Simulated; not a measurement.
# Sensitivity of the G0W0 gap of ZnSnN2 (Pna2_1)

Aim: change settings of a G0W0 run on ZnSnN2 (Pna2_1) and see what moves.

Main program and level: unnamed code; G0W0 on PBE, plane waves, PAW; PAW set soft_1.

### 1. The structure

The structure is orthorhombic, space group Pna2_1 (No. 33). Conventional cell: a = 5.854 Å, b = 6.737 Å, c = 5.481 Å, α = 90.00°, β = 90.00°, γ = 90.00°. Nearest to Zn lie 4 N at 2.05 to 2.07 Å. Nearest to Sn lie 4 N at 2.06 to 2.08 Å. N has 2 Zn at 2.05 to 2.07 Å and 2 Sn at 2.07 to 2.08 Å nearest. Nearest to N lie 2 Zn at 2.05 Å and 2 Sn at 2.06 to 2.07 Å. Farther neighbours and most contacts between anions are not listed.

As a file:

```xyz
16
Lattice="5.8543 0.0000 0.0000 0.0000 6.7375 0.0000 0.0000 0.0000 5.4806" Properties=species:S:1:pos:R:3 pbc="T T T"
Zn    3.4134    5.8949    5.4741
Zn    2.4409    0.8426    2.7338
Zn    5.3680    2.5262    2.7338
Zn    0.4863    4.2113    5.4741
Sn    3.4447    2.5270    5.4766
Sn    2.4096    4.2105    2.7363
Sn    5.3368    5.8957    2.7363
Sn    0.5175    0.8418    5.4766
N     3.4095    2.5223    2.0736
N     2.4448    4.2152    4.8139
N     5.3719    5.8910    4.8139
N     0.4824    0.8464    2.0736
N     3.3938    5.9006    2.0473
N     2.4605    0.8369    4.7876
N     5.3876    2.5318    4.7876
N     0.4667    4.2056    2.0473
```

The cell and positions are those that the Materials Project relaxed with its own functionals (PBE, PBE+U or r2SCAN), kept fixed.

### 2. The base run: 2×2×2 mesh, 173 empty bands, screening to 50 eV, PAW set soft_1 files

G0W0 replaces the xc potential by the self-energy, built once from these orbitals. Only a window of levels is corrected, while the sums run over the empty bands that the input names. This step takes PAW set soft_1 files.

Input file input.yaml:

```yaml
crystal:
  lattice:
    - [5.8542731, 0.0, 0.0]
    - [0.0, 6.7374542, 0.0]
    - [0.0, 0.0, 5.48058331]
  atoms:
    - { symbol: Zn, position: [0.58306262, 0.87494525, 0.99881237] }
    - { symbol: Zn, position: [0.41693738, 0.12505475, 0.49881237] }
    - { symbol: Zn, position: [0.91693738, 0.37494525, 0.49881237] }
    - { symbol: Zn, position: [0.08306262, 0.62505475, 0.99881237] }
    - { symbol: Sn, position: [0.58840042, 0.37506264, 0.9992746] }
    - { symbol: Sn, position: [0.41159958, 0.62493736, 0.4992746] }
    - { symbol: Sn, position: [0.91159958, 0.87506264, 0.4992746] }
    - { symbol: Sn, position: [0.08840042, 0.12493736, 0.9992746] }
    - { symbol: "N", position: [0.58239595, 0.37436694, 0.37835473] }
    - { symbol: "N", position: [0.41760405, 0.62563306, 0.87835473] }
    - { symbol: "N", position: [0.91760405, 0.87436694, 0.87835473] }
    - { symbol: "N", position: [0.08239595, 0.12563306, 0.37835473] }
    - { symbol: "N", position: [0.57971582, 0.87578583, 0.37355931] }
    - { symbol: "N", position: [0.42028418, 0.12421417, 0.87355931] }
    - { symbol: "N", position: [0.92028418, 0.37578583, 0.87355931] }
    - { symbol: "N", position: [0.07971582, 0.62421417, 0.37355931] }
kpoints:
  mp_grid: { grid: [2, 2, 2] }
hamiltonian:
  xc: pbe
  pseudopotentials: { kind: paw, paw: { folder: soft_1 } }
scf:
  occupations: { method: fixed }
gw:
  n_empty_bands: 173
  ecut_chi: 50
  qp_bands: [v4, c4]
  qp_kpoints: band_edges
  screening: { model: contour_deformation }
```

Started as:

```bash
$ dft run input.yaml --threads 2 --pin off --max-ram 92160MiB --backend cuda --events-out ev --progress --plain --runs-dir out --devices 1 --max-vram 13GiB
```

Numbers of over 12 decimals in the logs are rounded to 6 here.

The log of the run:

```text
GPUs: using 1 of 1 available (devices: 1).
Engine: dft, x86_64-unknown-linux-gnu
Pseudopotentials: kind: paw
Pseudopotential: Zn, paw, valence charge 12, recommended cutoff 420 eV (normal), soft_1/Zn.paw
Pseudopotential: Sn, paw, valence charge 14, recommended cutoff 420 eV (normal), soft_1/Sn.paw
Pseudopotential: N, paw, valence charge 5, recommended cutoff 420 eV (normal), soft_1/N.paw
Functional definition: PBE
  parameter kappa = 0.804
  parameter beta = 0.066725
  exchange = pbe_x(kappa = kappa, mu = beta*pi^2/3)
  correlation = pbe_c(beta = beta)
device memory: the entry about to start is reckoned to put 3.0 GiB on a device that reports 57.5 GiB free (of which the cap on the GPU budget leaves the run 13.0 GiB)
GPU FFT provider: cuFFT
GPU libraries: cuBLAS 13.8.2, cuFFT 12.4.0, cuSOLVER 12.3.4
Crystal: 16 atoms, lattice volume = 216.170 Å³
Basis set: ecut = 420 eV, 4231 PW (Γ)
Bands: 88, of which v1, the nominal top of the filled ones, is band 72 counted from 1 (71 counted from 0)
Symmetry: 4 space group operations
Space group: Pna21 (ITA 33), of the structure as read, at distance tolerance 6.0e-5 Å
k-points: 8
Non-local potential: Zn, projectors of the file, l = 0: 2, l = 1: 2, l = 2: 3, l = 3: 1
Non-local potential: Sn, projectors of the file, l = 0: 2, l = 1: 2, l = 2: 2, l = 3: 1
Non-local potential: N, projectors of the file, l = 0: 2, l = 1: 2, l = 2: 1
PAW form: soft (Blöchl's): semilocal exchange-correlation on the pseudo side does not see the compensation charge
PAW one-centre angular grid: Zn, 590 points (default); XC on 64 Gauss nodes
PAW one-centre angular grid: Sn, 590 points (default); XC on 64 Gauss nodes
PAW one-centre angular grid: N, 110 points (default); XC on 64 Gauss nodes
Initial density: superposition of atomic densities (chi_scale 0.1, normalization cell, long waves kept (reshape's long-wave potential 0.01 eV rms))
Initial wavefunctions: pseudopotential atomic-orbital guess
GPU buffer pool allocated for 76800 grid points (all kernels)
GPU transforms: local potential and band sums: pruned to the plane-wave sphere, on 40×45×40
Functional: x = pbe(κ = 0.804, μ = 0.219515), c = pbe(β = 0.066725)
SCF iter   1: F=—  HF=-40449.230770 eV  |F-HF|=—  |Δ(HF+E_count)|=         —  Δρ=8.78e-2  dr2=1.99e1  ethr=3.10e-3  ⟨swp⟩=4.5  Hψ=2674  notcnv=0  defer=102
preconditioner: auto → Resta (q_TF=auto, 2.550 Å⁻¹)  ε∞=4.8  [insulator: Δε(μ)=1.084 eV  Ē_g=15.534 eV  n_scr=64 (ndim 8)  ℏωp=30.3 eV  f_vac=0.000  ε∞_Penn≈4.8]
SCF iter   2: F=—  HF=-40444.286905 eV  |F-HF|=—  |Δ(HF+E_count)|=    4.94e0  Δρ=3.27e-2  dr2=1.54e0  ethr=3.10e-3  ⟨swp⟩=3.0  Hψ=1357  notcnv=0  defer=108
[...]
NSCF: frozen V_eff on 8 k-points
G₀W₀ screening: q 1/8
[... further progress lines ...]
SCF converged after 11 iterations
Free energy (F): -40444.011378 eV
Harris-Foulkes:  -40444.011378 eV  (|F-HF|=1.50e-8)
Internal energy: -40444.011378 eV  (E = F + TS)
E sigma→0 (E₀):  -40444.011378 eV
Fermi energy:    9.822222 eV
--- Per-component energies (eV) ---
  E_band       = -0.301119
  E_kinetic    = 2284.990651
  E_local      = -12747.386280  (includes V_loc(G=0)·N_el)
  E_nonlocal   = 4152.567341
  E_hartree    = 5293.082478
  E_xc         = -1287.051217
  E_vxc        = -1121.395819  (∫ρ·V_xc dr)
  E_paw        = -26106.338726  (= ΣΔE_a)
  E_vpaw       = -3155.243435  (= ΣTr[D̂ρ^β])
  E_aug_tail   = 0.007052  (compensation charges beyond the density's cutoff)
  E_ewald      = -12033.882677
  E_smearing   = -0.000000  (= −TS)
  E_closure    = 0.000000  (closes the sum)
  Σ components = -40444.011378   (vs F -40444.011378, Δ=0.00e0)
--- Band table (eV; the first three rows and the last of 8) ---
  k-point 0: bands = [... 68 lower, 9.0420, 9.7442, 9.7837, 9.8222, 10.0184, 12.6149, 13.5027, 14.1126, ... 12 higher]
  k-point 1: bands = [... 68 lower, 9.3442, 9.3442, 9.3767, 9.3767, 12.3662, 12.3662, 13.2092, 13.2092, ... 12 higher]
  k-point 2: bands = [... 68 lower, 9.2434, 9.2434, 9.4091, 9.4091, 12.1356, 12.1356, 14.4273, 14.4273, ... 12 higher]
  k-point 7: bands = [... 68 lower, 8.4765, 8.4765, 8.6666, 8.6666, 13.4884, 13.4884, 13.5177, 13.5177, ... 12 higher]
--- G₀W₀: contour deformation, 8 samples at zero and on the imaginary axis and 1 off it, 8 q-points, 173 empty bands' worth ---
  eigenvalues of the whole cell's RPA ε∞ on this k-mesh (on a slab, of 1 + 4πα/V) = 580.7919, 801.5783, 1289.2247; static W/v taken at q = 0 is 0.001188
  bands read: the sum over 245 bands ends inside a degenerate multiplet in 7 slots, whose members it reads at an even weight; the widest, k=5: bands 245 to 248 (counted from 1) at 1/4 each
  gw.qp_kpoints: band_edges: 8 of 8 stored k-points solved, in 1 pass; an edge of the gap read off the rows below is read off those points alone
    ik  band        ε_KS         Σx   Σc(E_QP)       V_xc       Z   E_QP_lin       E_QP  E_QP is
     0    69      9.0420   -25.6174     4.4657   -20.9907  0.7152     8.8799     8.8809  root
     0    70      9.7442   -25.3072     3.9736   -21.4166  0.7209     9.8270     9.8272  root
     0    71      9.7837   -25.8560     4.0608   -21.8521  0.7214     9.8406     9.8407  root
     0    72      9.8222   -25.7375     3.9994   -21.8120  0.7219     9.8959     9.8962  root
     0    73     10.0184   -11.4887    -3.3120   -15.3160  0.7559    10.5423    10.5338  root
     0    74     12.6149   -10.6754    -4.0941   -15.5838  0.7541    13.4567    13.4293  root
     0    75     13.5027   -11.4241    -4.2346   -16.6426  0.7380    14.5317    14.4866  root
     0    76     14.1126    -9.5136    -4.1706   -14.2288  0.7562    14.6685    14.6571  root
[...]
7    73     13.4884   -11.2254    -4.1213   -16.2111  0.7401    14.3860    14.3528  root
     7    74     13.4884   -11.2254    -4.1213   -16.2111  0.7401    14.3860    14.3528  root
     7    75     13.5177   -11.0193    -4.0885   -15.9415  0.7403    14.3819    14.3515  root
     7    76     13.5177   -11.0193    -4.0885   -15.9415  0.7403    14.3819    14.3515  root
```

Run time: 18 s. Hardware: 1 × NVIDIA H100 80GB HBM3 (shared by 6 runs) with 2 threads of AMD EPYC 7R13 (Zen 3), shared host; peak memory 1.3 GiB.

Reading the cycles: dr2 is the Hartree energy of the density residual (eV), the measure of convergence; HF is the Harris–Foulkes estimate of the energy, which meets the free energy F at convergence.

This step gave:

```yaml
bands_summed: 245
rpa_eps_infinity_on_this_mesh_eigenvalues: 580.8, 801.6, 1289
plane_waves_in_the_screening_matrix: 171
q_points_in_the_mesh: 8
g0w0_gap_on_the_mesh: 0.6376 eV
k_of_the_valence_top: 0, 0, 0
k_of_the_conduction_bottom: 0, 0, 0
starting_gap_on_the_mesh: 0.1962 eV
z_at_the_valence_top: 0.7219
z_at_the_conduction_bottom: 0.7559
least_direct_g0w0_gap_on_the_computed_points: 0.6376 eV
```

The gap on the mesh goes from 0.20 eV to 0.64 eV, a correction of +0.44 eV. Between the two edge states, bare exchange in place of the xc potential would open the gap by 7.75 eV, and correlation takes back 7.31 eV.

### 3. Variant: no symmetry

input.yaml, as its differences from that of step 2:

```diff
@@ -22,2 +22,3 @@
     - { symbol: "N", position: [0.07971582, 0.62421417, 0.37355931] }
+  symmetry: { detect: false }
 kpoints:
@@ -30,4 +31,4 @@
 gw:
-  n_empty_bands: 173
-  ecut_chi: 50
+  n_empty_bands: 228
+  ecut_chi: 60
   qp_bands: [v4, c4]
```

The log of the run:

```text
GPUs: using 1 of 1 available (devices: 1).
[...]
GPU FFT provider: cuFFT
GPU libraries: cuBLAS 13.8.2, cuFFT 12.4.0, cuSOLVER 12.3.4
Crystal: 16 atoms, lattice volume = 216.170 Å³
Basis set: ecut = 420 eV, 4231 PW (Γ)
Bands: 88, of which v1, the nominal top of the filled ones, is band 72 counted from 1 (71 counted from 0)
Symmetry: 1 space group operations
k-points: 8
[...]
GPU buffer pool allocated for 76800 grid points (all kernels)
[...]
SCF iter   1: F=—  HF=-40449.230770 eV  |F-HF|=—  |Δ(HF+E_count)|=         —  Δρ=8.78e-2  dr2=1.99e1  ethr=3.10e-3  ⟨swp⟩=4.5  Hψ=2674  notcnv=0  defer=102
[...]
SCF iter  11: F=-40444.011378 eV  HF=-40444.011378 eV  |F-HF|=3.87e-8  |Δ(HF+E_count)|=   3.54e-7  Δρ=6.01e-6  dr2=7.92e-8  ethr=6.94e-11  ⟨swp⟩=12.2  Hψ=3039  notcnv=0
SCF 1 converged in 11 iterations: F = -40444.011378 eV  dr2 = 7.92e-8
[...]
NSCF: frozen V_eff on 8 k-points
[...]
G₀W₀ screening: q 1/8
[... further progress lines ...]
SCF converged after 11 iterations
Free energy (F): -40444.011378 eV
[...]
Internal energy: -40444.011378 eV  (E = F + TS)
E sigma→0 (E₀):  -40444.011378 eV
Fermi energy:    9.822230 eV
[...]
--- Band table (eV; the first three rows and the last of 8) ---
  k-point 0: bands = [... 68 lower, 9.0420, 9.7442, 9.7837, 9.8222, 10.0184, 12.6150, 13.5027, 14.1126, ... 12 higher]
  k-point 1: bands = [... 68 lower, 9.3442, 9.3443, 9.3767, 9.3767, 12.3661, 12.3662, 13.2092, 13.2092, ... 12 higher]
  k-point 2: bands = [... 68 lower, 9.2434, 9.2434, 9.4090, 9.4091, 12.1356, 12.1356, 14.4273, 14.4273, ... 12 higher]
  k-point 7: bands = [... 68 lower, 8.4765, 8.4765, 8.6666, 8.6666, 13.4884, 13.4884, 13.5177, 13.5177, ... 12 higher]
[...]
0    69      9.0420   -25.6175     4.4231   -20.9908  0.7136     8.8374     8.8384  root
     0    70      9.7442   -25.3071     3.9141   -21.4166  0.7190     9.7678     9.7678  root
     0    71      9.7837   -25.8560     4.0039   -21.8522  0.7194     9.7838     9.7839  root
     0    72      9.8222   -25.7375     3.9450   -21.8120  0.7199     9.8418     9.8418  root
     0    73     10.0184   -11.4887    -3.3554   -15.3161  0.7536    10.4972    10.4903  root
     0    74     12.6150   -10.6754    -4.1927   -15.5838  0.7527    13.3508    13.3306  root
     0    75     13.5027   -11.4241    -4.3386   -16.6426  0.7365    14.4167    14.3826  root
     0    76     14.1126    -9.5136    -4.2608   -14.2288  0.7556    14.5745    14.5669  root
[...]
7    73     13.4884   -11.2254    -4.2167   -16.2111  0.7387    14.2824    14.2574  root
     7    74     13.4884   -11.2254    -4.2167   -16.2111  0.7387    14.2824    14.2574  root
     7    75     13.5177   -11.0193    -4.1824   -15.9415  0.7388    14.2803    14.2576  root
     7    76     13.5177   -11.0193    -4.1824   -15.9415  0.7388    14.2803    14.2576  root
```

Elapsed: 10 s, on 1 × NVIDIA H100 80GB HBM3 (shared by 6 runs) with 2 threads; peak memory 1.4 GiB.

The G0W0 gap on the mesh is 0.649 eV.

Against the base:

```
              setting  base  variant
          empty bands   173      228
screening cutoff (eV)    50       60
   symmetry detection     -    false
```

```
                                    quantity  variant   base
                    starting gap on the mesh    0.196  0.196
                        G0W0 gap on the mesh    0.649  0.638
least direct G0W0 gap on the computed points    0.649  0.638
                        Z at the valence top    0.720  0.722
                  Z at the conduction bottom    0.754  0.756
```

### 4. Outcome

```
base        : 0.64 eV, 18 s
no symmetry : 0.65 eV, 10 s
```

What this shows: No symmetry: the gap moves by +0.01 eV. The variant differs from the base in empty bands, screening cutoff and symmetry detection together, so the change can't be laid to one of them. Symmetry itself changes the cost, not the physics. All runs here use a coarse mesh and modest cutoffs; they test settings and are not final values. The 2×2×2 mesh is coarse for this cell (its supercell is 11 Å along the shortest edge). The RPA ε∞ on it, from the PBE start, is 580.79, 801.58 and 1289.22; such meshes misread the long-range screening, most where the gap is narrow. On this mesh the RPA ε∞ passes 90, more than nearly any semiconductor shows; a coarse mesh does this where one point with a narrow direct gap carries much weight. The screening is then too strong, and the G0W0 gap should not be taken as the material's. The many-body steps are scalar-relativistic: spin-orbit coupling is not in them.

[Paths, hosts, dates, memory and timing lines, banners, echoed tables and standing remarks are left out of the program output.]

[Logs are printed without paths, hosts, clocks, repeated set-up lines and the standing remarks that a program may print on its own settings, such as how far it seeks lower states.]

[Runs of the session that timed out or met a known fault of the program may be left out.]

[Cells called generated may have been cut or substituted from an entry of the Crystallography Open Database or the Materials Project.]

[Hosts, paths, dates, database ids (printed as entryN), source tags and the programs' standing remarks are cut or masked in the printed files.]
